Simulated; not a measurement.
# ThCl4 (I4_1/amd): the host for defect calculations, part 2 of 2

Aim: the runs on the perfect crystal ThCl4 (I4_1/amd) that a defect calculation needs first.

Plane-wave PAW DFT, PBEsol; single point of the host's primitive cell on a dense mesh (the session's first sound run).

So far: The starting structure; Primitive cell on a dense mesh; Self-consistent run; Defect free supercell relaxed from its symmetric sites.

### 5. Defect free supercell relaxed from displaced atoms

This step: plane-wave PAW DFT, PBEsol; relaxation of the defect-free supercell from random displacements, a test of the host's stability.

The input, pristine.rattled/input.yaml:

```yaml
crystal:
  lattice:
    - [0.0, 8.4476386511, 7.4970672084]
    - [8.4476386511, 0.0, 7.4970672084]
    - [8.4476386511, 8.4476386511, 0.0]
  atoms:
    - { symbol: Th, position: [0.125, 0.625, 0.875] }
    - { symbol: Th, position: [0.375, 0.875, 0.125] }
    - { symbol: Th, position: [0.625, 0.125, 0.375] }
    - { symbol: Th, position: [0.875, 0.375, 0.625] }
    - { symbol: Th, position: [0.0, 0.0, 0.0] }
    - { symbol: Th, position: [0.25, 0.25, 0.25] }
    - { symbol: Th, position: [0.5, 0.5, 0.5] }
    - { symbol: Th, position: [0.75, 0.75, 0.75] }
    - { symbol: Cl, position: [0.1206791874, 0.8061899428, 0.1938100572] }
    - { symbol: Cl, position: [0.3706791874, 0.0561899428, 0.4438100572] }
    - { symbol: Cl, position: [0.6206791874, 0.3061899428, 0.6938100572] }
    - { symbol: Cl, position: [0.8706791874, 0.5561899428, 0.9438100572] }
    - { symbol: Cl, position: [0.2456791874, 0.4311899428, 0.7543208126] }
    - { symbol: Cl, position: [0.4956791874, 0.6811899428, 0.0043208126] }
    - { symbol: Cl, position: [0.7456791874, 0.9311899428, 0.2543208126] }
    - { symbol: Cl, position: [0.9956791874, 0.1811899428, 0.5043208126] }
    - { symbol: Cl, position: [0.1293208126, 0.4438100572, 0.3706791874] }
    - { symbol: Cl, position: [0.3793208126, 0.6938100572, 0.6206791874] }
    - { symbol: Cl, position: [0.6293208126, 0.9438100572, 0.8706791874] }
    - { symbol: Cl, position: [0.8793208126, 0.1938100572, 0.1206791874] }
    - { symbol: Cl, position: [0.0043208126, 0.8188100572, 0.6811899428] }
    - { symbol: Cl, position: [0.2543208126, 0.0688100572, 0.9311899428] }
    - { symbol: Cl, position: [0.5043208126, 0.3188100572, 0.1811899428] }
    - { symbol: Cl, position: [0.7543208126, 0.5688100572, 0.4311899428] }
    - { symbol: Cl, position: [0.0688100572, 0.2543208126, 0.7456791874] }
    - { symbol: Cl, position: [0.3188100572, 0.5043208126, 0.9956791874] }
    - { symbol: Cl, position: [0.5688100572, 0.7543208126, 0.2456791874] }
    - { symbol: Cl, position: [0.8188100572, 0.0043208126, 0.4956791874] }
    - { symbol: Cl, position: [0.1938100572, 0.8793208126, 0.8061899428] }
    - { symbol: Cl, position: [0.4438100572, 0.1293208126, 0.0561899428] }
    - { symbol: Cl, position: [0.6938100572, 0.3793208126, 0.3061899428] }
    - { symbol: Cl, position: [0.9438100572, 0.6293208126, 0.5561899428] }
    - { symbol: Cl, position: [0.0561899428, 0.3706791874, 0.1293208126] }
    - { symbol: Cl, position: [0.3061899428, 0.6206791874, 0.3793208126] }
    - { symbol: Cl, position: [0.5561899428, 0.8706791874, 0.6293208126] }
    - { symbol: Cl, position: [0.8061899428, 0.1206791874, 0.8793208126] }
    - { symbol: Cl, position: [0.1811899428, 0.9956791874, 0.3188100572] }
    - { symbol: Cl, position: [0.4311899428, 0.2456791874, 0.5688100572] }
    - { symbol: Cl, position: [0.6811899428, 0.4956791874, 0.8188100572] }
    - { symbol: Cl, position: [0.9311899428, 0.7456791874, 0.0688100572] }
basis:
  ecutwfc: 420
  xc_grid: 2
hamiltonian:
  xc: pbesol
kpoints:
  mp_grid: { grid: [1, 1, 1] }
scf:
  occupations: { method: fermi_dirac, width: 0.01 }
  max_iter: 80
output:
  forces: true
relax:
  f_tol: 0.01
  max_steps: 120
  random_displacement: { amplitude: 0.08, seed: 7050 }
checkpoint:
  write: "../pristine.rattled.run"
  compress: false
  write_wavefunctions: false
  write_every: 100000
```

Command:

```bash
dft run input.yaml --threads 4 --pin off --max-ram 7536MiB --backend cpu --events-out ev --progress --plain --runs-dir out
```

Numbers of over 12 decimals in the logs are rounded to 6 here.

Log:

```text
[...]
Crystal: 40 atoms, lattice volume = 1070.020 Å³
Basis set: ecut = 420 eV, 20853 PW (Γ), exchange–correlation on 160×160×160 points (8 copies of the dense FFT grid, shifted against one another)
Bands: 200, of which v1, the nominal top of the filled ones, is band 160 counted from 1 (159 counted from 0)
Symmetry: 1 space group operations
k-points: 1
[...]
SCF iter   1: F=—  HF=-138480.615336 eV  |F-HF|=—  |Δ(HF+E_count)|=         —  Δρ=5.58e-3  dr2=4.14e-1  ethr=1.77e-3  ⟨swp⟩=5.0  Hψ=776  notcnv=0
[...]
SCF iter   7: F=-138480.580084 eV  HF=-138480.580084 eV  |F-HF|=1.36e-7  |Δ(HF+E_count)|=   2.91e-6  Δρ=4.51e-6  dr2=4.07e-7  ethr=7.81e-10  ⟨swp⟩=4.0  Hψ=668  notcnv=0
SCF 1 converged in 7 iterations: F = -138480.580084 eV  dr2 = 4.07e-7
[...]
relax step   1: F+E_penalty+E_count = -138480.58008404 eV  Δ(F+E_penalty+E_count) = +0.000e0 eV  max|allowed force component| = 1.452e0 eV/Å  Δτ_max = 0.0000 Å  (7 SCF iters, dr2 threshold 2.50e-6 eV, accepted)
[... the SCF cycles and remarks between the steps are left out from here to the last step ...]
relax step   2: F+E_penalty+E_count = -138480.80029154 eV  Δ(F+E_penalty+E_count) = -2.202e-1 eV  max|allowed force component| = 1.516e0 eV/Å  Δτ_max = 0.1747 Å  (7 SCF iters, dr2 threshold 1.00e-4 eV, accepted)
relax step   3: F+E_penalty+E_count = -138481.41904186 eV  Δ(F+E_penalty+E_count) = -6.188e-1 eV  max|allowed force component| = 3.162e-2 eV/Å  Δτ_max = 0.1030 Å  (5 SCF iters, dr2 threshold 1.00e-4 eV, accepted)
relax step   4: F+E_penalty+E_count = -138481.41906201 eV  Δ(F+E_penalty+E_count) = -2.016e-5 eV  max|allowed force component| = 3.223e-2 eV/Å  Δτ_max = 0.0000 Å  (4 SCF iters, accepted)
SCF iter   1: F=—  HF=-138481.420172 eV  |F-HF|=—  |Δ(HF+E_count)|=         —  Δρ=5.18e-4  dr2=2.97e-3  ethr=2.88e-5  ⟨swp⟩=4.0  Hψ=428  notcnv=0  defer=8
[...]
SCF iter   6: F=-138481.421066 eV  HF=-138481.421066 eV  |F-HF|=1.16e-8  |Δ(HF+E_count)|=   9.05e-8  Δρ=1.06e-6  dr2=2.31e-8  ethr=3.13e-11  ⟨swp⟩=4.0  Hψ=681  notcnv=0
SCF 5 converged in 6 iterations: F = -138481.421066 eV  dr2 = 2.31e-8
relax step   5: F+E_penalty+E_count = -138481.42106608 eV  Δ(F+E_penalty+E_count) = -2.004e-3 eV  max|allowed force component| = 2.326e-3 eV/Å  Δτ_max = 0.0229 Å  (6 SCF iters, accepted)
SCF converged after 6 iterations
Free energy (F): -138481.421066 eV
[...]
Internal energy: -138481.421066 eV  (E = F + TS)
E sigma→0 (E₀):  -138481.421066 eV
Fermi energy:    6.049413 eV
[...]
--- Forces (eV/Å), atoms counted from 1 ---
  atom   1  Th    -0.00007988     0.00080336    -0.00119527
  atom   2  Th    -0.00051790     0.00001096     0.00023403
  atom   3  Th     0.00074758     0.00010688    -0.00073381
  atom   4  Th    -0.00026882    -0.00009576     0.00033064
  atom   5  Th    -0.00024047    -0.00017358    -0.00018914
  atom   6  Th    -0.00018888     0.00016623     0.00020856
  atom   7  Th     0.00013426    -0.00019426    -0.00031616
  atom   8  Th     0.00024536     0.00016802    -0.00003156
  atom   9  Cl    -0.00158638    -0.00034162     0.00062573
  atom  10  Cl     0.00100286    -0.00013440    -0.00009501
  atom  11  Cl     0.00028972    -0.00052432     0.00075200
  atom  12  Cl    -0.00155080    -0.00109331    -0.00002755
  atom  13  Cl    -0.00015194    -0.00001431     0.00009933
  atom  14  Cl    -0.00005445     0.00042092    -0.00016314
  atom  15  Cl     0.00115300     0.00140945    -0.00008697
  atom  16  Cl    -0.00025969     0.00008432     0.00080407
  atom  17  Cl    -0.00063107     0.00224017     0.00040030
  atom  18  Cl     0.00040016    -0.00065608    -0.00020055
  atom  19  Cl     0.00020798    -0.00007193    -0.00101527
  atom  20  Cl    -0.00031664     0.00084814    -0.00005930
  atom  21  Cl     0.00166448     0.00008395    -0.00026542
  atom  22  Cl     0.00130982     0.00035622     0.00002371
  atom  23  Cl    -0.00232520     0.00036270     0.00002882
  atom  24  Cl    -0.00154514     0.00038838    -0.00001400
  atom  25  Cl    -0.00040581    -0.00050969    -0.00053776
  atom  26  Cl     0.00010054    -0.00039632     0.00003569
  atom  27  Cl     0.00113179    -0.00068068    -0.00022368
  atom  28  Cl     0.00057243    -0.00038243    -0.00016110
  atom  29  Cl     0.00079530     0.00122071    -0.00023582
  atom  30  Cl     0.00080659     0.00042937     0.00075374
  atom  31  Cl     0.00108645    -0.00174823     0.00000086
  atom  32  Cl    -0.00005171    -0.00086792    -0.00036589
  atom  33  Cl    -0.00037635     0.00037536     0.00036279
  atom  34  Cl     0.00066962     0.00028532    -0.00010290
  atom  35  Cl     0.00051247     0.00048914     0.00041253
  atom  36  Cl    -0.00113164    -0.00009481    -0.00020112
  atom  37  Cl    -0.00059693    -0.00026013     0.00036940
  atom  38  Cl     0.00017522    -0.00072713     0.00043206
  atom  39  Cl    -0.00101853    -0.00030787     0.00015162
  atom  40  Cl     0.00030647    -0.00094553     0.00018306
  max |Σ_I F_I| component: 2.93e-5 eV/Å
--- Relaxed structure (5 steps of the walk, 5 accepted, 0 SCFs on fresh bases) ---
  F+E_penalty+E_count = -138481.42106608 eV   max|allowed force component| = 2.326e-3 eV/Å
  atoms:
    - { symbol: Th, position: [0.124856, 0.624559, 0.875162] }
    - { symbol: Th, position: [0.374926, 0.874661, 0.125172] }
    - { symbol: Th, position: [0.625011, 0.124574, 0.375060] }
    - { symbol: Th, position: [0.874752, 0.374548, 0.625287] }
    - { symbol: Th, position: [1.724940669601432e-5, -0.000404, 7.176392026970069e-5] }
    - { symbol: Th, position: [0.249848, 0.249664, 0.250204] }
    - { symbol: Th, position: [0.499861, 0.499475, 0.500215] }
    - { symbol: Th, position: [0.749837, 0.749556, 0.750199] }
    - { symbol: Cl, position: [0.119881, 0.806402, 0.194641] }
    - { symbol: Cl, position: [0.370803, 0.055477, 0.443693] }
    - { symbol: Cl, position: [0.620523, 0.305461, 0.694022] }
    - { symbol: Cl, position: [0.869813, 0.556280, 0.944717] }
    - { symbol: Cl, position: [0.245303, 0.430705, 0.754560] }
    - { symbol: Cl, position: [0.494892, 0.681268, 0.004182] }
    - { symbol: Cl, position: [0.745262, 0.931034, 0.254176] }
    - { symbol: Cl, position: [0.995621, 0.180487, 0.504847] }
    - { symbol: Cl, position: [0.128509, 0.444136, 0.370214] }
    - { symbol: Cl, position: [0.379319, 0.693350, 0.620754] }
    - { symbol: Cl, position: [0.629586, 0.943341, 0.870794] }
    - { symbol: Cl, position: [0.879096, 0.193832, 0.120313] }
    - { symbol: Cl, position: [0.004599, 0.818097, 0.680998] }
    - { symbol: Cl, position: [0.254684, 0.068202, 0.930921] }
    - { symbol: Cl, position: [0.503628, 0.319222, 0.181952] }
    - { symbol: Cl, position: [0.753680, 0.568934, 0.431926] }
    - { symbol: Cl, position: [0.068901, 0.253959, 0.745533] }
    - { symbol: Cl, position: [0.318944, 0.503861, 0.995496] }
    - { symbol: Cl, position: [0.569123, 0.753610, 0.245465] }
    - { symbol: Cl, position: [0.818969, 0.003776, 0.495599] }
    - { symbol: Cl, position: [0.193508, 0.879263, 0.805886] }
    - { symbol: Cl, position: [0.443792, 0.129046, 0.056312] }
    - { symbol: Cl, position: [0.694405, 0.378403, 0.306879] }
    - { symbol: Cl, position: [0.944000, 0.628610, 0.556704] }
    - { symbol: Cl, position: [0.056240, 0.369855, 0.129416] }
    - { symbol: Cl, position: [0.306280, 0.619916, 0.379295] }
    - { symbol: Cl, position: [0.556117, 0.870090, 0.629421] }
    - { symbol: Cl, position: [0.805946, 0.120161, 0.879746] }
    - { symbol: Cl, position: [0.181136, 0.995114, 0.319148] }
    - { symbol: Cl, position: [0.430984, 0.245113, 0.568935] }
    - { symbol: Cl, position: [0.681114, 0.494917, 0.819419] }
    - { symbol: Cl, position: [0.931618, 0.744655, 0.069567] }
```

The job ended after 21 s (4 threads of Arm Neoverse V1, shared host; peak memory 1.1 GiB; 79 s of CPU time).

The steps of the relaxation:

```
step  energy less that of the first step (eV)  largest force component (eV/Å)
   1                                   0.0000                          1.4522
   2                                  -0.2202                          1.5155
   3                                  -0.8390                          0.0316
   4                                  -0.8390                          0.0322
   5                                  -0.8410                          0.0023
```

The atoms that moved most (Å, from the sites as typed, ahead of the random displacement, the mean shift of all atoms taken out):

```
atom     dx      dy      dz  length
Cl23  0.012   0.000   0.002   0.012
Cl17  0.001  -0.011   0.000   0.011
 Cl9  0.011   0.000   0.000   0.011
Cl12  0.011   0.000  -0.002   0.011
Cl31  0.000   0.010   0.002   0.010
Cl40  0.000   0.010   0.000   0.010
Cl24  0.009   0.000   0.000   0.009
Cl14  0.002  -0.008  -0.001   0.009
```

Final coordinates:

```xyz
40
Lattice="0.0000 8.4476 7.4971 8.4476 0.0000 7.4971 8.4476 8.4476 0.0000" Properties=species:S:1:pos:R:3 pbc="T T T"
Th   12.6691    8.4478    5.6184
Th    8.4462    4.2246    9.3682
Th    4.2207    8.4482    5.6197
Th    8.4462   12.6718    9.3661
Th   -0.0028    0.0008   -0.0029
Th    4.2227    4.2243    3.7449
Th    8.4450    8.4483    7.4921
Th   12.6694   12.6718   11.2410
Cl    8.4565    2.6570    6.9444
Cl    4.2168    6.8806    3.1958
Cl    8.4433   11.1048    6.9422
Cl   12.6799   15.3285   10.6915
Cl   10.0127    8.4465    5.0681
Cl    5.7904    4.2160    8.8178
Cl   10.0122    8.4429   12.5673
Cl    5.7895   12.6754    8.8174
Cl    6.8793    4.2130    4.2932
Cl   11.1011    8.4483    8.0419
Cl   15.3252   12.6747   11.7923
Cl    2.6538    8.4426    8.0438
Cl   12.6638    5.7917    6.1678
Cl    8.4402   10.0156    2.4207
Cl    4.2337    5.7915    6.1690
Cl    8.4549   10.0156    9.9157
Cl    8.4433    6.8800    2.4205
Cl   12.6660   11.1039    6.1686
Cl    8.4398    6.8814    9.9166
Cl    4.2185   11.1050    6.1682
Cl   14.2355    8.4425    8.0426
Cl    1.5658    4.2247    4.2946
Cl    5.7890    8.4585    8.0429
Cl   10.0131   12.6774   11.7900
Cl    4.2177    1.5684    3.1945
Cl    8.4410    5.7915    6.9438
Cl   12.6673   10.0150   10.6924
Cl    8.4468   14.2401    6.9431
Cl   11.1024    4.2262    8.8184
Cl    6.8768    8.4470    5.0687
Cl   11.1030   12.6760    8.8168
Cl    6.8783    8.4577   12.5671
```

The relaxation ends 21 meV an atom lower than the displaced start, with a largest force component of 0.0023 eV/Å.

### 6. Outcome

```json
{
  "supercell relaxed in its symmetry less the displaced and relaxed one": "0.000 eV",
  "energy an atom at the zone centre alone less that on the dense mesh": "0.000 eV"
}
```

What this shows: Step 5: The energy fell by 0.841 eV from the randomly displaced start; against the sites as typed, Cl23 ends farthest off, by 0.01 Å, once the mean shift is taken out. The displaced cell ends within 0.01 eV of the symmetric one relaxed in its symmetry, so no lower structure shows in this supercell. All at zero temperature.

[Logs are printed without paths, hosts, clocks, repeated set-up lines and the standing remarks that a program may print on its own settings, such as how far it seeks lower states.]

[Hosts, paths, dates, database ids (printed as entryN), source tags and the programs' standing remarks are cut or masked in the printed files.]

[Runs of the host that timed out are not shown.]

[For some hosts the program warned that the k-mesh of the response run may be too coarse for force constants and the static dielectric constant; such warnings are not always shown.]
